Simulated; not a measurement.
# Mg2Ge (Fm-3m): zone-centre modes against carrier density

Aim: how far do free carriers move the optical modes of Mg2Ge (Fm-3m)?

Main program and level: unnamed code; DFT LDA, scalar-relativistic, plane waves, PAW; PAW set soft_1.

The database entry behind the starting cell differs from later determinations by our own check (0.1 to 0.3 % short, probably kX units), so it need not match the best structure at ambient conditions.

## 1. The structure

The structure is cubic, space group Fm-3m (No. 225). The conventional cell has a = 6.378 Å, b = 6.378 Å, c = 6.378 Å, α = 90.00°, β = 90.00°, γ = 90.00°. Nearest to Mg lie 4 Ge at 2.76 Å. Ge has 8 Mg at 2.76 Å nearest. Farther neighbours are not listed.

## 2. Bringing the structure to rest

Harmonic phonons are second derivatives at a point where the forces vanish, and they are wanted at zero stress, so atoms and cell are relaxed first.

input.yaml

```yaml
crystal:
  lattice:
    - [0.0, 3.189, 3.189]
    - [3.189, 0.0, 3.189]
    - [3.189, 3.189, 0.0]
  atoms:
    - { symbol: Mg, position: [0.25, 0.25, 0.25] }
    - { symbol: Mg, position: [0.75, 0.75, 0.75] }
    - { symbol: Ge, position: [0.0, 0.0, 0.0] }
kpoints:
  mp_grid: { grid: [10, 10, 10] }
hamiltonian:
  xc: lda
  pseudopotentials: { kind: paw, paw: { folder: soft_1 }, xc_functional: pbe }
scf:
  occupations: { method: gaussian, width: 0.01 }
output:
  forces: true
  stress: true
  eigenvalues: true
  write_density: true
  write_potential: true
  elf: true
  volumetric_format: npy
relax:
  adjacent_minimum: "off"
  f_tol: 0.005
  max_steps: 80
  cell: { stress_tol: 0.05 }
```

The run is started by

```sh
$ dft run input.yaml --threads 8 --pin off --max-ram 16384MiB --backend cpu --events-out ev --progress --plain --runs-dir out
```

Numbers of over 12 decimals in the logs are rounded to 6 here.

The log of the run:

```text
Engine: dft, aarch64-unknown-linux-gnu
Pseudopotentials: kind: paw
Pseudopotential: Mg, paw, valence charge 10, recommended cutoff 420 eV (normal), soft_1/Mg.paw
Pseudopotential: Ge, paw, valence charge 14, recommended cutoff 420 eV (normal), soft_1/Ge.paw
Functional definition: SPW92
  exchange = slater_x
  correlation = pw_c
Crystal: 3 atoms, lattice volume = 64.862 Å³
Basis set: ecut = 420 eV, 1243 PW (Γ)
Bands: 21, of which v1, the nominal top of the filled ones, is band 17 counted from 1 (16 counted from 0)
Symmetry: 48 space group operations
Space group: Fm-3m (ITA 225), of the structure as read, at distance tolerance 4.0e-5 Å
k-points: 47 of 1000
Non-local potential: Mg, projectors of the file, l = 0: 3, l = 1: 2, l = 2: 1
Non-local potential: Ge, projectors of the file, l = 0: 2, l = 1: 2, l = 2: 3, l = 3: 1
PAW form: soft (Blöchl's): semilocal exchange-correlation on the pseudo side does not see the compensation charge
PAW frozen core: Mg, regenerated for the run's functional, and the local potential with it (the file was generated under x = pbe(κ = 0.804, μ = 0.219515), c = pbe(β = 0.066725))
PAW frozen core: Ge, regenerated for the run's functional, and the local potential with it (the file was generated under x = pbe(κ = 0.804, μ = 0.219515), c = pbe(β = 0.066725))
PAW one-centre angular grid: Mg, 110 points (default); XC on 64 Gauss nodes
PAW one-centre angular grid: Ge, 590 points (default); XC on 64 Gauss nodes
Initial density: superposition of atomic densities (chi_scale 0.1, normalization cell, long waves kept (reshape's long-wave potential 0.00 eV rms))
Initial wavefunctions: pseudopotential atomic-orbital guess
Functional: x = slater, c = lda
SCF iter   1: F=—  HF=-8019.988565 eV  |F-HF|=—  |Δ(HF+E_count)|=         —  Δρ=3.16e-2  dr2=5.80e-1  ethr=3.10e-3  ⟨swp⟩=6.1  Hψ=4483  notcnv=0
preconditioner: auto → none  [insulator: Δε(μ)=0.389 eV  Ē_g=7.544 eV  σ=0.010 eV  W_gap=1.00  n_scr=14 (ndim 8)  ℏωp=13.0 eV  f_vac=0.000  D(μ)=0.00/eV (n_scr^D=0)  ε∞_Penn≈4.0]
SCF iter   2: F=—  HF=-8019.849553 eV  |F-HF|=—  |Δ(HF+E_count)|=   1.39e-1  Δρ=1.23e-2  dr2=7.56e-2  ethr=1.70e-3  ⟨swp⟩=2.0  Hψ=1973  notcnv=0
SCF iter   3: F=—  HF=-8019.850449 eV  |F-HF|=—  |Δ(HF+E_count)|=   8.96e-4  Δρ=2.84e-3  dr2=3.36e-3  ethr=2.22e-4  ⟨swp⟩=2.0  Hψ=1598  notcnv=0
SCF iter   4: F=—  HF=-8019.851129 eV  |F-HF|=—  |Δ(HF+E_count)|=   6.80e-4  Δρ=1.20e-3  dr2=5.37e-4  ethr=9.90e-6  ⟨swp⟩=2.5  Hψ=1629  notcnv=0
SCF iter   5: F=—  HF=-8019.851274 eV  |F-HF|=—  |Δ(HF+E_count)|=   1.44e-4  Δρ=2.89e-4  dr2=5.81e-5  ethr=1.58e-6  ⟨swp⟩=2.0  Hψ=1596  notcnv=0
SCF iter   6: F=—  HF=-8019.851247 eV  |F-HF|=—  |Δ(HF+E_count)|=   2.72e-5  Δρ=4.90e-5  dr2=1.47e-6  ethr=1.71e-7  ⟨swp⟩=2.0  Hψ=1410  notcnv=0
SCF iter   7: F=-8019.851246 eV  HF=-8019.851246 eV  |F-HF|=1.42e-8  |Δ(HF+E_count)|=   7.77e-7  Δρ=4.42e-6  dr2=1.14e-8  ethr=2.94e-10  ⟨swp⟩=6.9  Hψ=6464  notcnv=0
SCF 1 converged in 7 iterations: F = -8019.851246 eV  dr2 = 1.14e-8
  greatest PAW one-centre occupation: 1.000 electrons in one spin orbital (limit 2), on the Mg atom at site 1 (counted from 0), in its partial waves of l = 0
relax step   1: F+E_penalty+E_count = -8019.85124584 eV  Δ(F+E_penalty+E_count) = +0.000e0 eV  max|allowed force component| = 1.234e-17 eV/Å  Δτ_max = 0.0000 Å  P = -2.227 GPa  Ω = 64.862 Å³  (7 SCF iters, dr2 threshold 1.00e-7 eV, accepted)
Crystal: 3 atoms, lattice volume = 61.557 Å³
Initial density: handed on by an earlier stage of this run
Initial wavefunctions: those handed on with the density
iter 1 solved again at ethr=7.30e-6 eV; its pass at ethr=3.10e-3 eV (dr2=2.48e-3 eV) is discarded
SCF iter   1: F=—  HF=-8019.871334 eV  |F-HF|=—  |Δ(HF+E_count)|=         —  Δρ=1.70e-3  dr2=2.46e-3  ethr=7.30e-6  ⟨swp⟩=2.0  Hψ=5975  notcnv=0
preconditioner: auto → none  [insulator: Δε(μ)=0.113 eV  Ē_g=7.640 eV  σ=0.010 eV  W_gap=1.00  n_scr=14 (ndim 8)  ℏωp=13.4 eV  f_vac=0.018  D(μ)=0.00/eV (n_scr^D=0)  ε∞_Penn≈4.1]
SCF iter   2: F=—  HF=-8019.870557 eV  |F-HF|=—  |Δ(HF+E_count)|=   7.76e-4  Δρ=7.63e-4  dr2=3.62e-4  ethr=7.25e-6  ⟨swp⟩=2.0  Hψ=1259  notcnv=0
SCF iter   3: F=—  HF=-8019.870442 eV  |F-HF|=—  |Δ(HF+E_count)|=   1.15e-4  Δρ=1.53e-4  dr2=1.15e-5  ethr=1.07e-6  ⟨swp⟩=2.2  Hψ=1507  notcnv=0
SCF iter   4: F=—  HF=-8019.870439 eV  |F-HF|=—  |Δ(HF+E_count)|=   3.23e-6  Δρ=3.25e-5  dr2=6.41e-7  ethr=3.37e-8  ⟨swp⟩=2.0  Hψ=1410  notcnv=0
SCF iter   5: F=-8019.870438 eV  HF=-8019.870438 eV  |F-HF|=7.17e-8  |Δ(HF+E_count)|=   3.78e-7  Δρ=1.80e-5  dr2=9.61e-8  ethr=8.82e-10  ⟨swp⟩=10.0  Hψ=7147  notcnv=0
SCF 2 converged in 5 iterations: F = -8019.870438 eV  dr2 = 9.61e-8
  Residual-converged pass: ⟨swp⟩=1.0  Hψ=1175  notcnv=0  max |occ|·‖R‖ = 7.0e-9 eV (tolerance 1.0e-8 eV)  dr2=9.61e-8  dr2_onsite=3.98e-8  max |Δocc| = 6.3e-19
  greatest PAW one-centre occupation: 1.000 electrons in one spin orbital (limit 2), on the Mg atom at site 1 (counted from 0), in its partial waves of l = 1
relax step   2: F+E_penalty+E_count = -8019.87043830 eV  Δ(F+E_penalty+E_count) = -1.919e-2 eV  max|allowed force component| = 8.943e-17 eV/Å  Δτ_max = 0.0000 Å  P = +0.513 GPa  Ω = 61.557 Å³  energy of the carried Pulay correction = +2.147e-4 eV  (5 SCF iters, dr2 threshold 3.00e-7 eV, accepted)
Crystal: 3 atoms, lattice volume = 62.150 Å³
iter 1 solved again at ethr=2.81e-7 eV; its pass at ethr=3.10e-3 eV (dr2=9.54e-5 eV) is discarded
SCF iter   1: F=—  HF=-8019.871307 eV  |F-HF|=—  |Δ(HF+E_count)|=         —  Δρ=3.25e-4  dr2=8.91e-5  ethr=2.81e-7  ⟨swp⟩=2.4  Hψ=5444  notcnv=0
preconditioner: auto → none  [insulator: Δε(μ)=0.097 eV  Ē_g=7.586 eV  σ=0.010 eV  W_gap=1.00  n_scr=14 (ndim 8)  ℏωp=13.3 eV  f_vac=0.024  D(μ)=0.00/eV (n_scr^D=0)  ε∞_Penn≈4.1]
SCF iter   2: F=—  HF=-8019.871279 eV  |F-HF|=—  |Δ(HF+E_count)|=   2.81e-5  Δρ=1.41e-4  dr2=1.29e-5  ethr=2.62e-7  ⟨swp⟩=1.7  Hψ=1093  notcnv=0
SCF iter   3: F=—  HF=-8019.871275 eV  |F-HF|=—  |Δ(HF+E_count)|=   4.57e-6  Δρ=2.45e-5  dr2=3.55e-7  ethr=3.80e-8  ⟨swp⟩=2.0  Hψ=1039  notcnv=0
SCF iter   4: F=-8019.871274 eV  HF=-8019.871274 eV  |F-HF|=1.63e-9  |Δ(HF+E_count)|=   7.22e-8  Δρ=5.72e-6  dr2=7.80e-9  ethr=8.82e-10  ⟨swp⟩=8.9  Hψ=6014  notcnv=0
SCF 3 converged in 4 iterations: F = -8019.871274 eV  dr2 = 7.80e-9
relax step   3: F+E_penalty+E_count = -8019.87127446 eV  Δ(F+E_penalty+E_count) = -8.362e-4 eV  max|allowed force component| = 1.326e-16 eV/Å  Δτ_max = 0.0000 Å  P = -0.035 GPa  Ω = 62.150 Å³  energy of the carried Pulay correction = +1.754e-4 eV  (4 SCF iters, dr2 threshold 3.00e-7 eV, accepted)
Initial wavefunctions: pseudopotential atomic-orbital guess (no wavefunctions were taken with the density)
iter 1 solved again at ethr=3.75e-8 eV; its pass at ethr=3.10e-3 eV (dr2=1.28e-5 eV) is discarded
SCF iter   1: F=—  HF=-8019.871088 eV  |F-HF|=—  |Δ(HF+E_count)|=         —  Δρ=1.51e-5  dr2=3.20e-8  ethr=3.75e-8  ⟨swp⟩=4.2  Hψ=7597  notcnv=0
preconditioner: auto → none  [insulator: Δε(μ)=0.101 eV  Ē_g=7.587 eV  σ=0.010 eV  W_gap=1.00  n_scr=14 (ndim 8)  ℏωp=13.3 eV  f_vac=0.024  D(μ)=0.00/eV (n_scr^D=0)  ε∞_Penn≈4.1]
SCF iter   2: F=—  HF=-8019.871090 eV  |F-HF|=—  |Δ(HF+E_count)|=   1.49e-6  Δρ=1.21e-5  dr2=3.92e-8  ethr=9.42e-11  ⟨swp⟩=2.8  Hψ=1918  notcnv=0
SCF iter   3: F=—  HF=-8019.871090 eV  |F-HF|=—  |Δ(HF+E_count)|=   2.69e-9  Δρ=3.28e-6  dr2=3.80e-9  ethr=9.42e-11  ⟨swp⟩=2.0  Hψ=1410  notcnv=0
SCF iter   4: F=—  HF=-8019.871090 eV  |F-HF|=—  |Δ(HF+E_count)|=   1.48e-9  Δρ=5.08e-7  dr2=8.20e-11  ethr=1.12e-11  ⟨swp⟩=2.0  Hψ=1410  notcnv=0
SCF iter   5: F=-8019.871090 eV  HF=-8019.871090 eV  |F-HF|=2.73e-12  |Δ(HF+E_count)|=  1.18e-11  Δρ=7.87e-8  dr2=2.09e-12  ethr=1.00e-12  ⟨swp⟩=5.2  Hψ=3999  notcnv=0
SCF 4 converged in 5 iterations: F = -8019.871090 eV  dr2 = 2.09e-12
relax step   4: F+E_penalty+E_count = -8019.87108954 eV  Δ(F+E_penalty+E_count) = +1.849e-4 eV  max|allowed force component| = 8.943e-17 eV/Å  Δτ_max = 0.0000 Å  P = -0.034 GPa  Ω = 62.150 Å³  stress off target by 3.42e-2 GPa  SCF on the basis re-selected at this cell (its energy is not comparable with the rows above)  (5 SCF iters)
basis re-selected at this cell: Δ(F+E_penalty+E_count) = +1.849e-4 eV, ΔP = +0.001 GPa vs the last step (what re-selecting the basis moved, of the pressure what is left beyond the Pulay correction that the steps carried, after the strain that the cell walked since its last selection, with what the two solves' SCF thresholds leave and, on support functions, any second-order correction that the steps lacked; it is no measure of the basis error at this ecutwfc). The dense FFT grid was sized anew with the basis: this SCF ran on 30×30×30 points, the steps before it on 32×32×32, so part of this shift can come from that change (see relax.cell in the input reference). [rest of the remark cut]
SCF converged after 5 iterations
Free energy (F): -8019.871090 eV
Harris-Foulkes:  -8019.871090 eV  (|F-HF|=2.73e-12)
Internal energy: -8019.871090 eV  (E = F + TS)
E sigma→0 (E₀):  -8019.871090 eV
Fermi energy:    7.109862 eV
--- Per-component energies (eV) ---
  E_band       = -844.742136
  E_kinetic    = 235.870560
  E_local      = -5642.636041  (includes V_loc(G=0)·N_el)
  E_nonlocal   = 612.228267
  E_hartree    = 2234.679888
  E_xc         = -125.217708
  E_vxc        = -135.528847  (∫ρ·V_xc dr)
  E_paw        = -2494.280029  (= ΣΔE_a)
  E_vpaw       = -384.035606  (= ΣTr[D̂ρ^β])
  E_aug_tail   = -0.000237  (compensation charges beyond the density's cutoff)
  E_ewald      = -2842.725075
  E_core_change = 2.209285  (= ΣΔE_core)
  E_smearing   = -0.000000  (= −TS)
  E_closure    = 0.000000  (closes the sum)
  Σ components = -8019.871090   (vs F -8019.871090, Δ=0.00e0)
--- Forces (eV/Å), atoms counted from 1 ---
  atom   1  Mg     0.00000000     0.00000000     0.00000000
  atom   2  Mg    -0.00000000    -0.00000000    -0.00000000
  atom   3  Ge     0.00000000    -0.00000000    -0.00000000
  max |Σ_I F_I| component: 3.70e-17 eV/Å
--- Stress (GPa, compression-positive) ---
       -0.034167       0.000000       0.000000
        0.000000      -0.034167      -0.000000
        0.000000      -0.000000      -0.034167
  P = ⅓ Tr σ = -0.0342 GPa (-0.342 kbar)
--- Band table (eV; the first three rows and the last of 47) ---
  k-point 0: bands = [... 13 lower, -2.9169, 7.0594, 7.0594, 7.0594, 8.2149, 9.9541, 9.9541, 9.9541]
  k-point 1: bands = [... 13 lower, -2.8297, 6.0457, 6.9512, 6.9512, 8.7628, 10.1499, 10.1499, 10.2361]
  k-point 2: bands = [... 13 lower, -2.5785, 4.6454, 6.7216, 6.7216, 8.6952, 10.4245, 10.4245, 11.3702]
  k-point 46: bands = [... 13 lower, -1.1051, 2.9773, 3.6547, 4.3201, 9.3196, 10.0087, 11.5163, 11.9507]
--- Relaxed structure (3 steps of the walk, 3 accepted, 1 SCFs on fresh bases) ---
  F+E_penalty+E_count = -8019.87108954 eV   max|allowed force component| = 8.943e-17 eV/Å   (the final SCF, on the basis selected at the relaxed cell)
  cell:  # Å, volume = 62.1498 Å³
    - [0, 3.143909, 3.143909]
    - [3.143909, 0, 3.143909]
    - [3.143909, 3.143909, 0]
  atoms:
    - { symbol: Mg, position: [0.25, 0.25, 0.25] }
    - { symbol: Mg, position: [0.750000, 0.750000, 0.750000] }
    - { symbol: Ge, position: [0, 0, 0] }
```

Elapsed: 2.5 s, on 8 threads of Arm Neoverse V1, shared host; peak memory 0.34 GiB.

The steps of the relaxation:

```
step  energy less that of the first step (eV)  largest force component (eV/Å)  pressure (GPa)  volume (Å³)
   1                                   0.0000                          0.0000           -2.23        64.86
   2                                  -0.0192                          0.0000            0.51        61.56
   3                                  -0.0200                          0.0000           -0.04        62.15
  4*                                  -0.0198                          0.0000           -0.03        62.15
```

Relaxation steps marked * repeat the geometry before them on a plane-wave basis chosen anew for their cell, so energy and pressure can jump there.

The run keeps the 48 symmetry operations that it works with, so distortions that break them were not tested.

```
conventional cell, symmetrised  before  after  change
                         a (Å)   6.378  6.288  -1.4 %
                         b (Å)   6.378  6.288  -1.4 %
                         c (Å)   6.378  6.288  -1.4 %
              volume (Å³/atom)   21.62  20.72  -4.2 %
```

Final coordinates:

```cif
data_structure
_symmetry_space_group_name_H-M 'P 1'
_symmetry_Int_Tables_number 1
_cell_length_a 4.4462
_cell_length_b 4.4462
_cell_length_c 4.4462
_cell_angle_alpha 60.000
_cell_angle_beta 60.000
_cell_angle_gamma 60.000
_cell_volume 62.15
loop_
_atom_site_label
_atom_site_type_symbol
_atom_site_fract_x
_atom_site_fract_y
_atom_site_fract_z
_atom_site_occupancy
Mg1 Mg 0.25000 0.25000 0.25000 1
Mg2 Mg 0.75000 0.75000 0.75000 1
Ge3 Ge 0.00000 0.00000 0.00000 1
```

Numbers from this step:

```yaml
pressure: -0.03417 GPa
gap_on_the_k_mesh: 0.1009 eV
volume_per_atom: 20.72 Å³
```

Valence density in the ac plane of a cell with a along [110], b along [-110] and c along [001] of the cube at fractional y = 0.000, with atoms of Mg and Ge within 0.2 Å of it. It is the smooth field of the valence electrons, not physical close to the nuclei.

Ten steps, logarithmic in the rise over the least value, from '0' (0 e/Å³) to '9' (35 e/Å³), each cell a mean:
```
8521000001268731100001137
4211000001124321000000123
1110135300111111014410111
0000278720000000058840000
0000278720000000058850000
0000035300000000015410000
0000000000000000000000000
0000000000000000000000000
0000000000000000000000000
0000000000000000000000000
0000012100000000002100000
0000157510000000037730000
0000279720000000059850000
1100157510011100037730001
2110012101112211002200112
6411000001146521000000125
9621000001269841100001148
```
Columns run along a (8.9 Å), rows up along c (6.3 Å), edges of the conventional cell, whose origin can differ from the input's. Atoms in or near the plane, at fractional coordinates: Mg at (0.25, 0.25), Mg at (0.75, 0.25), Mg at (0.25, 0.75), Mg at (0.75, 0.75), Ge at (0.00, 0.00), Ge at (0.50, 0.00).

Electrostatic potential energy in the ac plane of a cell with a along [110], b along [-110] and c along [001] of the cube at fractional y = 0.000, with atoms of Mg and Ge within 0.2 Å of it. With pseudopotentials it is smooth inside the atoms' cores, unlike the true potential.

Values in eV, 9 rows by 16 columns, each cell a mean:
```
-13  -7   6   4   3   6  -2 -13 -13  -7   6   4   3   6  -2 -13
  3   6   0 -37 -47  -7   6   4   3   6   0 -37 -47  -7   6   4
 10   8  -2 -51 -62 -12   7  10  10   8  -2 -51 -62 -12   7  10
 10   9   6  -1  -3   5   9  10  10   9   6  -1  -3   5   9  10
 10  10   9   7   7   8  10  10  10  10   9   7   7   8  10  10
 10   9   5  -9 -13   2   8  10  10   9   5  -9 -13   2   8  10
  9   8  -3 -58 -70 -15   6   9   9   8  -3 -58 -70 -15   6   9
 -3   4   2 -22 -30  -2   5  -1  -3   4   2 -22 -30  -2   5  -1
-12  -9   6   6   6   7  -4 -13 -12  -9   6   6   6   7  -4 -13
```
Columns run along a (8.9 Å; values clipped at the 3rd and 97th percentile), rows up along c (6.3 Å), edges of the conventional cell, whose origin can differ from the input's. Atoms in or near the plane, at fractional coordinates: Mg at (0.25, 0.25), Mg at (0.75, 0.25), Mg at (0.25, 0.75), Mg at (0.75, 0.75), Ge at (0.00, 0.00), Ge at (0.50, 0.00).

ELF in the ac plane of a cell with a along [110], b along [-110] and c along [001] of the cube at fractional y = 0.000, with atoms of Mg and Ge within 0.2 Å of it. It is the smooth field of the valence electrons, not physical close to the nuclei.

Ten even steps from '0' (0.02) to '9' (0.67), each cell a mean:
```
2379953599733258974479853
5689511259865579831138975
8897123227988899313324998
9983242323899996133331699
6641232421566653132331356
2221033301222221013310122
0011101011100011101001110
0001233321000001233332100
0001344431000001234432100
0011221121000001221121100
1111012101111111001100111
4431143311344432034420234
8762231322678874142231478
8994233415998997233432899
6898312138986789512116987
3589731389853469952259963
6369964699635358985589843
```
Columns run along a (8.9 Å), rows up along c (6.3 Å), edges of the conventional cell, whose origin can differ from the input's. Atoms in or near the plane, at fractional coordinates: Mg at (0.25, 0.25), Mg at (0.75, 0.25), Mg at (0.25, 0.75), Mg at (0.75, 0.75), Ge at (0.00, 0.00), Ge at (0.50, 0.00).

In this step the volume went from 21.62 to 20.72 Å³/atom.

## 3. Tight relaxation

Phonons need small forces and stress, so the relaxation is finished with tight tolerances on 12×12×12 k points.

input.yaml, the sections that differ from step 2:

```yaml
crystal:
  lattice:
    - [0.0, 3.1439093453, 3.1439093453]
    - [3.1439093453, 0.0, 3.1439093453]
    - [3.1439093453, 3.1439093453, 0.0]
  atoms:
    - { symbol: Mg, position: [0.25, 0.25, 0.25] }
    - { symbol: Mg, position: [0.75, 0.75, 0.75] }
    - { symbol: Ge, position: [0.0, 0.0, 0.0] }
kpoints:
  mp_grid: { grid: [12, 12, 12] }
output:
  forces: true
  stress: true
  eigenvalues: true
relax:
  adjacent_minimum: "off"
  f_tol: 0.001
  max_steps: 60
  cell: { stress_tol: 0.01 }
# hamiltonian, scf: as in step 2
```

The log of the run:

```text
[...]
Crystal: 3 atoms, lattice volume = 62.150 Å³
Basis set: ecut = 420 eV, 1243 PW (Γ)
Bands: 21, of which v1, the nominal top of the filled ones, is band 17 counted from 1 (16 counted from 0)
Symmetry: 48 space group operations
[...]
k-points: 72 of 1728
[...]
k-point 71: bands = [... 13 lower, -1.0980, 3.2921, 3.2921, 4.2735, 9.8721, 10.8976, 10.9545, 10.9545]
--- Relaxed structure (2 steps of the walk, 2 accepted, 1 SCFs on fresh bases) ---
[...]
cell:  # Å, volume = 62.1134 Å³
    - [0, 3.143295, 3.143295]
    - [3.143295, 0, 3.143295]
    - [3.143295, 3.143295, 0]
  atoms:
    - { symbol: Mg, position: [0.25, 0.25, 0.25] }
    - { symbol: Mg, position: [0.75, 0.75, 0.75] }
    - { symbol: Ge, position: [0, 0, 0] }
[key lines of the parts left out:]
SCF converged after 4 iterations
Free energy (F): -8019.871921 eV
Fermi energy:    7.114964 eV
P = ⅓ Tr σ = 0.0042 GPa (0.042 kbar)
```

The job ended after 2.4 s (8 threads; peak memory 0.38 GiB; 16 s of CPU time).

Little changed from the start: no atom moved by 0.005 Å and no cell edge by 0.1 %.

Numbers from this step:

* pressure: 0.004245 GPa
* gap on the k-mesh: 0.1010 eV
* volume per atom: 20.70 Å³

The forces vanish by symmetry and the pressure is 0.004 GPa, within the tolerances set. The cell now holds 20.70 Å³/atom.

[end of part 1 of 2]

[Logs are printed without paths, hosts, clocks, repeated set-up lines and the standing remarks that a program may print on its own settings, such as how far it seeks lower states.]

[Hosts, paths, dates, database ids (printed as entryN), source tags and the programs' standing remarks are cut or masked in the printed files.]
